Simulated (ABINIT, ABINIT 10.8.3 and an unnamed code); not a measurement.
# RbPbCl3 (Pm-3m): Bethe-Salpeter spectra with ABINIT

Aim: the absorption spectrum of RbPbCl3 (Pm-3m) with electron-hole interaction, and what each part of the kernel does.

Main program and level: ABINIT 10.8.3 and the unnamed code; LDA and many-body steps on it, plane waves.

This is a report of a sequence of runs, with most program output left out.

### Step 1. Set-up

It takes space group Pm-3m (No. 221, cubic). Conventional cell: a = 5.723 Å, b = 5.723 Å, c = 5.723 Å, α = 90.00°, β = 90.00°, γ = 90.00°. Nearest to Rb lie 12 Cl at 4.05 Å. Nearest to Pb lie 6 Cl at 2.86 Å. Nearest to Cl lie 2 Pb at 2.86 Å and 4 Rb at 4.05 Å. Farther neighbours and most contacts between anions are not listed.

The cell and positions are those that the Materials Project relaxed with its own functionals (PBE, PBE+U or r2SCAN), kept fixed. Spin-orbit coupling is left out unless a step names it.

### Step 2. Empty states on the mesh, 2×2×2 mesh, 127 bands

This step: ABINIT 10.8.3; DFT, LDA, plane waves, norm-conserving pseudopotentials.

The sums over transitions need many empty states on a uniform mesh; this step solves for them.

run.abi reads:

```
acell 3*1.0 Angstrom
rprim 
  5.723076000000 0.000000000000 0.000000000000
  0.000000000000 5.723076000000 0.000000000000
  0.000000000000 0.000000000000 5.723076000000
ntypat 3
znucl 37 82 17
natom 5
typat 1 2 3 3 3
xred 
  0.500000000000 0.500000000000 0.500000000000
  -0.000000000000 -0.000000000000 -0.000000000000
  0.500000000000 -0.000000000000 -0.000000000000
  -0.000000000000 0.500000000000 -0.000000000000
  -0.000000000000 -0.000000000000 0.500000000000
pp_dirpath "pseudos"
pseudos "Rb.upf, Pb.upf, Cl.upf"
ecut 32
ngkpt 2 2 2
nshiftk 1
shiftk 0 0 0
kptopt 1
chksymbreak 0
iscf -2
irdden 1
istwfk *1
nband 127
nbdbuf 10
tolwfr 1e-09
nstep 60
prtvol 0
indata_prefix "in"
outdata_prefix "out"
tmpdata_prefix "tmp"
```

On the command line:

```bash
> OMP_NUM_THREADS=1 mpirun -n 4 abinit run.abi > log
```

Numbers from this step:

* gap: 2.011 eV
* k of the valence top: 0.5, 0.5, 0.5
* k of the conduction bottom: 0.5, 0.5, 0.5
* least direct gap: 2.011 eV
* k points computed: 4
* lowest point of the top converged band, above the valence top: 29.98 eV

On this mesh the gap is 2.011 eV.

The density comes from a self-consistent run that is not shown.

### Step 3. Screening, 2×2×2 mesh, 117 bands, screening to 98 eV

The RPA dielectric matrix is built and inverted for each q.

This step: RPA screening on LDA, plane waves, norm-conserving pseudopotentials.

run.abi, as its differences from that of step 2:

```diff
@@ -23,10 +23,11 @@
 chksymbreak 0
-iscf -2
-irdden 1
 istwfk *1
-nband 127
-nbdbuf 10
-tolwfr 1e-09
-nstep 60
-prtvol 0
+occopt 1
+irdwfk 1
+optdriver 3
+nband 117
+ecuteps 3.6
+inclvkb 2
+awtr 1
+symchi 1
 indata_prefix "in"
```

Numbers from this step:

| Quantity | Value |
| --- | --- |
| ε∞ with local fields, on this mesh, along the program's q direction | 6.700 |
| the same without local fields | 7.597 |
| plasma frequency | 19.56 eV |
| plane waves in the screening matrix | 437 |

Local fields lower ε∞ by 12 %. On a Γ-centred mesh this coarse the value itself is usually too large, while a short band sum pulls it down.

### Step 4. Self-energy, 2×2×2 mesh, 117 bands, screening to 98 eV

The self-energy is evaluated for the states that the input lists, and the levels follow from it, in one-shot runs by the linearised quasiparticle equation.

This step: G0W0 on LDA, plane waves, norm-conserving pseudopotentials.

run.abi, as its differences from that of step 3:

```diff
@@ -26,8 +26,17 @@
 irdwfk 1
-optdriver 3
+optdriver 4
 nband 117
+gwcalctyp 0
+ecutsigx 32
+symsigma 1
+nkptgw 2
+kptgw 
+  0.5000000000 0.5000000000 0.5000000000
+  0.0000000000 0.0000000000 0.0000000000
+bdgw 
+  23 29
+  24 29
 ecuteps 3.6
-inclvkb 2
-awtr 1
-symchi 1
+irdscr 1
+ppmodel 1
 indata_prefix "in"
```

Numbers from this step:

```yaml
g0w0_gap_on_the_points_computed: 3.638 eV
starting_gap_on_the_mesh: 2.011 eV
k_of_the_valence_top: 0.5, 0.5, 0.5
k_of_the_conduction_bottom: 0.5, 0.5, 0.5
least_direct_g0w0_gap_on_the_computed_points: 3.638 eV
```

The gap on the mesh goes from 2.01 eV to 3.64 eV, a correction of +1.63 eV.

The gap opens by 1.627 eV; the next steps shift the empty bands rigidly by 1.627 eV.

### Step 5. Excitons

Light makes an electron and a hole together. The Bethe-Salpeter equation adds their screened attraction and their exchange, in a window of bands around the gap.

This step: Bethe-Salpeter equation on LDA with a scissors shift, plane waves, norm-conserving pseudopotentials.

run.abi, as its differences from that of step 4:

```diff
@@ -26,17 +26,17 @@
 irdwfk 1
-optdriver 4
-nband 117
-gwcalctyp 0
-ecutsigx 32
-symsigma 1
-nkptgw 2
-kptgw 
-  0.5000000000 0.5000000000 0.5000000000
-  0.0000000000 0.0000000000 0.0000000000
-bdgw 
-  23 29
-  24 29
+optdriver 99
+bs_calctype 1
+mbpt_sciss 1.627 eV
+bs_loband 18
+nband 36
+bs_exchange_term 1
+bs_coulomb_term 11
+bs_coupling 0
+bs_algorithm 1
+bs_freq_mesh 0 10 0.1 eV
+zcut 0.15 eV
 ecuteps 3.6
+ecutwfn 16
+inclvkb 2
 irdscr 1
-ppmodel 1
 indata_prefix "in"
```

This step gave:

| Quantity | Value |
| --- | --- |
| direct gap of the transition levels | 3.638 eV |
| transitions in the window | 720 |
| first strong exciton (over a fiftieth of the strongest listed) | 2.971 eV |
| lowest state | 2.971 eV |
| binding of the lowest state below the direct gap | 0.6669 eV |
| Coulomb term of one mesh cell | 0.5333 eV |

The binding is 1.3 times the screened Coulomb term of one mesh cell (0.53 eV), so it is not shown settled.

The lowest state lies at 2.971 eV, 0.667 eV under the direct gap.

Lines within 3 meV are set at the lowest of them, and the highest group, which the list may cut short, is left out. Lines of the exciton spectrum (strongest = 100):

```csv
position (eV),lines merged,"oscillator strength, relative"
2.971,3,100
4.130,3,55
4.370,3,0.0
4.630,6,11
```

The ε₂ has structure finer than the step of the table below, so its rows give means over 0.25 eV, whole bins alone (the curve runs from 0 to 10 eV). Peaks (eV: height): BSE 3.000: 28.3, 4.100: 16.3; no electron-hole interaction 3.600: 12.7, 4.800: 16.2, 6.000: 14.9, 6.400: 9.50, 8.700: 3.78; Kohn-Sham, no shift 2.000: 13.4, 3.200: 17.1, 4.400: 14.5, 4.800: 9.79, 7.100: 3.85.

Mean over the three Cartesian directions of q; broadening 0.15 eV; transition window only. Limits: finite bands, cutoff and mesh; no spin-orbit coupling; coarse k mesh; exciton not shown settled in the k mesh. The ε₂ by photon energy; means over each step:

```csv
photon energy (eV),BSE,no electron-hole interaction,"Kohn-Sham, no shift"
0.25,0.0331,0.0126,0.0566
0.50,0.0686,0.0257,0.122
0.75,0.110,0.0399,0.209
1.00,0.161,0.0560,0.347
1.25,0.230,0.0750,0.608
1.50,0.329,0.0984,1.29
1.75,0.485,0.129,4.14
2.00,0.767,0.170,10.6
2.25,1.36,0.230,4.98
2.50,3.11,0.326,2.13
2.75,11.2,0.500,2.49
3.00,22.7,0.894,7.17
3.25,8.32,2.16,13.3
3.50,3.38,7.85,5.60
3.75,3.72,8.84,3.75
4.00,10.4,2.92,4.38
4.25,11.0,2.06,11.1
4.50,5.24,3.86,10.6
4.75,4.39,12.0,8.47
5.00,5.44,9.48,5.14
5.25,3.98,4.21,1.91
5.50,2.22,3.60,1.27
5.75,1.87,7.00,1.16
6.00,1.91,12.8,1.02
6.25,1.22,8.48,1.15
6.50,0.709,7.74,1.37
6.75,0.905,2.97,1.67
7.00,0.870,1.50,3.01
7.25,0.803,1.18,2.69
7.50,1.62,1.09,1.83
7.75,1.95,1.11,1.74
8.00,2.13,1.19,1.97
8.25,2.74,1.54,1.55
8.50,1.67,2.17,2.12
8.75,1.45,3.30,1.64
9.00,1.74,2.10,1.66
9.25,1.32,1.65,2.02
9.50,0.926,2.04,1.30
9.75,0.914,1.63,0.656
```

### Step 6. Triplet (no exchange term)

run.abi, as its differences from that of step 5:

```diff
@@ -30,4 +30,4 @@
 bs_loband 18
-nband 36
-bs_exchange_term 1
+nband 30
+bs_exchange_term 0
 bs_coulomb_term 11
@@ -35,3 +35,3 @@
 bs_algorithm 1
-bs_freq_mesh 0 10 0.1 eV
+bs_freq_mesh 0 8 0.05 eV
 zcut 0.15 eV
```

The lowest triplet lies at 2.836 eV; without spin-orbit coupling triplets are dark, so no spectrum is read.

### Step 7. Beyond Tamm-Dancoff

run.abi, as its differences from that of step 6:

```diff
@@ -31,5 +31,5 @@
 nband 30
-bs_exchange_term 0
+bs_exchange_term 1
 bs_coulomb_term 11
-bs_coupling 0
+bs_coupling 1
 bs_algorithm 1
```

This step gave:

```
direct gap of the transition levels              : 3.638 eV
transitions in the window                        : 288
lowest state                                     : 2.97 eV
binding of the lowest state below the direct gap : 0.6680 eV
Coulomb term of one mesh cell                    : 0.5333 eV
```

The binding is 1.3 times the screened Coulomb term of one mesh cell (0.53 eV), so it is not shown settled.

The lowest state lies at 2.970 eV, 0.668 eV under the direct gap.

The ε₂ has structure finer than the step of the table below, so its rows give means over 0.25 eV, whole bins alone (the curve runs from 0 to 7.95 eV). Peaks (eV: height): BSE 2.950: 27.4, 4.150: 16.1, 5.100: 6.75; no electron-hole interaction 3.650: 13.5, 4.850: 17.1, 6.000: 14.9, 6.450: 9.72; Kohn-Sham, no shift 2.000: 13.4, 3.200: 17.1, 4.350: 14.9, 4.800: 9.77, 7.100: 3.50.

Mean over the three Cartesian directions of q; broadening 0.15 eV; transition window only. Limits: finite bands, cutoff and mesh; no spin-orbit coupling; coarse k mesh; exciton not shown settled in the k mesh. The ε₂ by photon energy; means over each step:

```csv
photon energy (eV),BSE,no electron-hole interaction,"Kohn-Sham, no shift"
0.25,0.0313,0.0123,0.0560
0.50,0.0650,0.0252,0.121
0.75,0.104,0.0392,0.207
1.00,0.153,0.0550,0.343
1.25,0.217,0.0737,0.600
1.50,0.311,0.0968,1.25
1.75,0.459,0.127,3.96
2.00,0.723,0.167,11.1
2.25,1.28,0.227,4.78
2.50,2.85,0.322,2.07
2.75,10.1,0.494,2.43
3.00,22.8,0.876,6.94
3.25,7.75,2.09,13.9
3.50,3.17,7.91,5.34
3.75,3.45,8.99,3.75
4.00,10.0,2.80,4.19
4.25,10.8,2.02,11.2
4.50,4.75,3.68,10.6
4.75,4.03,12.3,8.56
5.00,5.28,9.41,5.05
5.25,3.88,4.15,1.83
5.50,2.09,3.51,1.20
5.75,1.70,6.82,1.06
6.00,1.71,13.2,0.692
6.25,1.09,8.17,0.604
6.50,0.572,7.94,1.13
6.75,0.612,2.85,1.31
7.00,0.621,1.45,2.62
7.25,0.435,1.10,2.36
7.50,0.716,0.926,1.30
7.75,1.43,0.592,0.696
```

### Step 8. Dielectric constant by perturbation theory

This step: unnamed code; DFT, LDA, linear response to an electric field, plane waves, PAW.

The response to a uniform field gives ε∞, a yardstick for the screening that GW builds on its mesh.

input.yaml reads:

```yaml
crystal:
  lattice:
    - [5.723076, 0.0, 0.0]
    - [0.0, 5.723076, 0.0]
    - [0.0, 0.0, 5.723076]
  atoms:
    - { symbol: Rb, position: [0.5, 0.5, 0.5] }
    - { symbol: Pb, position: [0.0, 0.0, 0.0] }
    - { symbol: Cl, position: [0.5, 0.0, 0.0] }
    - { symbol: Cl, position: [0.0, 0.5, 0.0] }
    - { symbol: Cl, position: [0.0, 0.0, 0.5] }
kpoints:
  mp_grid: { grid: [4, 4, 4] }
hamiltonian:
  xc: lda
scf:
  occupations: { method: fixed }
dielectric: {}
```

On the command line:

```bash
> dft run input.yaml --threads 4 --pin off --max-ram 5529MiB --backend cpu --events-out ev --progress --plain --runs-dir out
```

The job ended after 19 s (4 threads; peak memory 0.88 GiB; 67 s of CPU time).

The field response gives a mean ε∞ of 3.78, which the model screening below takes as its input.

### Step 9. Model screening

This step: ABINIT 10.8.3; Bethe-Salpeter equation on LDA with a scissors shift, plane waves, norm-conserving pseudopotentials.

run.abi, as its differences from that of step 7:

```diff
@@ -30,8 +30,8 @@
 bs_loband 18
-nband 30
+nband 36
 bs_exchange_term 1
-bs_coulomb_term 11
-bs_coupling 1
-bs_algorithm 1
-bs_freq_mesh 0 8 0.05 eV
+bs_coulomb_term 21
+bs_coupling 0
+bs_algorithm 2
+bs_freq_mesh 0 10 0.1 eV
 zcut 0.15 eV
@@ -40,3 +40,6 @@
 inclvkb 2
-irdscr 1
+mdf_epsinf 3.78
+irdden 1
+bs_haydock_niter 300
+bs_haydock_tol -0.02 0
 indata_prefix "in"
```

On the command line:

```bash
> OMP_NUM_THREADS=1 mpirun -n 4 abinit run.abi > log
```

Numbers from this step:

```
direct gap of the transition levels : 3.638 eV
transitions in the window           : 720
Coulomb term of one mesh cell       : 0.9442 eV
```

### Step 10. Empty states on the mesh, 4×4×4 mesh, 43 bands

This step: DFT, LDA, plane waves, norm-conserving pseudopotentials.

run.abi, as its differences from that of step 9:

```diff
@@ -18,28 +18,15 @@
 ecut 32
-ngkpt 2 2 2
+ngkpt 4 4 4
 nshiftk 1
-shiftk 0 0 0
-kptopt 1
+shiftk 0.11 0.21 0.31
+kptopt 3
 chksymbreak 0
+iscf -2
+irdden 1
 istwfk *1
-occopt 1
-irdwfk 1
-optdriver 99
-bs_calctype 1
-mbpt_sciss 1.627 eV
-bs_loband 18
-nband 36
-bs_exchange_term 1
-bs_coulomb_term 21
-bs_coupling 0
-bs_algorithm 2
-bs_freq_mesh 0 10 0.1 eV
-zcut 0.15 eV
-ecuteps 3.6
-ecutwfn 16
-inclvkb 2
-mdf_epsinf 3.78
-irdden 1
-bs_haydock_niter 300
-bs_haydock_tol -0.02 0
+nband 43
+nbdbuf 4
+tolwfr 1e-09
+nstep 60
+prtvol 0
 indata_prefix "in"
```

Numbers from this step:

* gap: 2.272 eV
* k of the valence top: -0.4725, -0.4475, -0.4225
* k of the conduction bottom: -0.4725, -0.4475, -0.4225
* least direct gap: 2.272 eV
* k points computed: 64
* lowest point of the top converged band, above the valence top: 7.931 eV

On this mesh the gap is 2.272 eV.

### Step 11. Denser, shifted k mesh (4×4×4)

This step: Bethe-Salpeter equation on LDA with a scissors shift, plane waves, norm-conserving pseudopotentials.

run.abi, as its differences from that of step 10:

```diff
@@ -23,10 +23,23 @@
 chksymbreak 0
-iscf -2
+istwfk *1
+occopt 1
+irdwfk 1
+optdriver 99
+bs_calctype 1
+mbpt_sciss 1.627 eV
+bs_loband 18
+nband 36
+bs_exchange_term 1
+bs_coulomb_term 21
+bs_coupling 0
+bs_algorithm 2
+bs_freq_mesh 0 10 0.1 eV
+zcut 0.15 eV
+ecuteps 3
+ecutwfn 16
+inclvkb 2
+mdf_epsinf 3.78
 irdden 1
-istwfk *1
-nband 43
-nbdbuf 4
-tolwfr 1e-09
-nstep 60
-prtvol 0
+bs_haydock_niter 300
+bs_haydock_tol -0.02 0
 indata_prefix "in"
```

This step gave:

```
direct gap of the transition levels : 3.899 eV
transitions in the window           : 5760
Coulomb term of one mesh cell       : 0.4721 eV
```

Mean over the three Cartesian directions of q; broadening 0.15 eV; transition window only. Limits: finite bands, cutoff and mesh; no spin-orbit coupling; exciton not shown settled in the k mesh. Table of ε₂ by photon energy; read off at these points:

```csv
photon energy (eV),BSE,no electron-hole interaction,"Kohn-Sham, no shift"
0.00,0,0,0
0.30,0.00927,0.0046,0.0142
0.50,0.0157,0.0078,0.0244
0.80,0.0263,0.0129,0.0421
1.10,0.0388,0.0185,0.0657
1.40,0.0543,0.0248,0.101
1.60,0.0673,0.0298,0.140
1.90,0.0933,0.0386,0.266
2.20,0.133,0.0501,0.872
2.40,0.174,0.0598,1.21
2.70,0.282,0.0799,1.64
3.00,0.572,0.112,2.46
3.20,1.23,0.147,3.55
3.50,3.43,0.259,3.44
3.80,3.95,0.776,3.65
4.10,5.79,1.21,4.19
4.20,6.20,1.36,4.12
4.30,5.38,1.61,3.93
4.60,4.00,2.3,3.49
4.90,4.80,3.55,3.51
5.00,4.89,3.47,3.29
5.10,4.48,3.43,3.05
5.40,3.14,3.59,2.76
5.70,2.61,4.15,2.35
5.90,2.65,3.95,2.20
6.20,1.89,3.53,1.93
6.50,1.57,3.55,1.79
6.80,1.79,2.92,1.74
7.00,1.46,2.78,2.00
7.30,1.28,2.40,2.53
7.60,1.53,2.16,2.35
7.80,1.59,1.95,2.23
8.10,2.37,1.81,2.17
8.40,1.85,1.74,2.11
8.60,1.71,1.94,2.08
8.90,1.55,2.52,2.03
9.20,1.60,2.38,1.44
9.50,1.48,2.23,0.930
9.70,1.39,2.18,0.777
10.00,1.16,2.11,0.550
```

### Step 12. The runs together

```csv
run,mesh,transitions,broadening (eV),direct gap (eV),lowest state (eV),binding (eV),mesh cell's term (eV),tallest peak (eV),height
excitons,2×2×2,720,0.15,3.638,2.971,0.667,0.533,3.00,28.3
triplet (no exchange term),2×2×2,288,0.15,3.638,2.836,0.802,0.533,-,-
beyond Tamm-Dancoff,2×2×2,288,0.15,3.638,2.970,0.668,0.533,2.95,27.4
model screening,2×2×2,720,0.15,3.638,-,-,0.944,2.70,21.3
"denser, shifted k mesh (4×4×4)",4×4×4,5760,0.15,3.899,-,-,0.472,4.20,6.20
```

### Step 13. Summary of results

| Item | Value |
| --- | --- |
| excitons | lowest state 2.971 eV (not settled in the k mesh) |
| triplet (no exchange term) | lowest state 2.836 eV (not settled in the k mesh) |
| beyond Tamm-Dancoff | lowest state 2.970 eV (not settled in the k mesh) |
| model screening | tallest peak 2.7 eV |
| denser, shifted k mesh (4×4×4) | tallest peak 4.2 eV |

In words: On the 2×2×2 mesh the lowest exciton lies at 2.971 eV, 0.667 eV below the direct gap; one cell of the mesh carries a screened Coulomb term of 0.53 eV, so this binding is not shown settled. Triplet (no exchange term), against «excitons (2×2×2)»: the lowest state moves by −0.135 eV (keys changed: nband, bs_exchange_term and bs_freq_mesh). Triplets are dark. Beyond Tamm-Dancoff, against «excitons (2×2×2)»: the lowest state stays within 0.01 eV (keys changed: nband, bs_coupling and bs_freq_mesh). Model screening, against «excitons (2×2×2)»: the tallest peak goes from 3.00 eV to 2.70 eV (keys changed: bs_coulomb_term, bs_algorithm, irdscr, mdf_epsinf, irdden, bs_haydock_niter and bs_haydock_tol). Denser, shifted k mesh (4×4×4), against «model screening (2×2×2)»: the tallest peak goes from 2.70 eV to 4.20 eV (keys changed: ngkpt, shiftk, kptopt and ecuteps). For «beyond Tamm-Dancoff» the program prints the energy to 0.01 eV alone, so further digits and smaller shifts mean nothing. A rigid shift treats all transitions alike. In the G0W0 table the openings from the upper filled bands to the empty bands at the same k run from +1.63 to +2.26 eV (median +1.91), where the shift is +1.63 eV, so peaks stand off by such differences. Lines within a few meV of each other can be one level split by numerical noise, or distinct levels. Screening is static and electronic alone, and only transitions inside the band window count. The 2×2×2 mesh is coarse for this cell, which bears on the long-range parts of exchange and screening. Where an edge is built on 6p states of lead, bismuth or thallium, scalar-relativistic gaps usually stand too wide, by a few tenths to over one eV. The many-body steps are scalar-relativistic: spin-orbit coupling is not in them.

[Paths, hosts, dates, memory and timing lines, banners, echoed tables and standing remarks are left out of the program output.]

[Logs are printed without paths, hosts, clocks, repeated set-up lines and the standing remarks that a program may print on its own settings, such as how far it seeks lower states.]

[Runs of the session that timed out or met a known fault of the program may be left out.]

[Hosts, paths, dates, database ids (printed as entryN), source tags and the programs' standing remarks are cut or masked in the printed files.]

[G0W0 gaps are taken among the corrected bands and points alone; a level outside them can change the order at an edge.]

[Where the unnamed code stands beside ABINIT at settings called matched, ABINIT's density can come from a denser mesh and the files from another edition; pairs whose starting gaps differed by over 0.03 eV were left out, so agreement reads better than it is.]
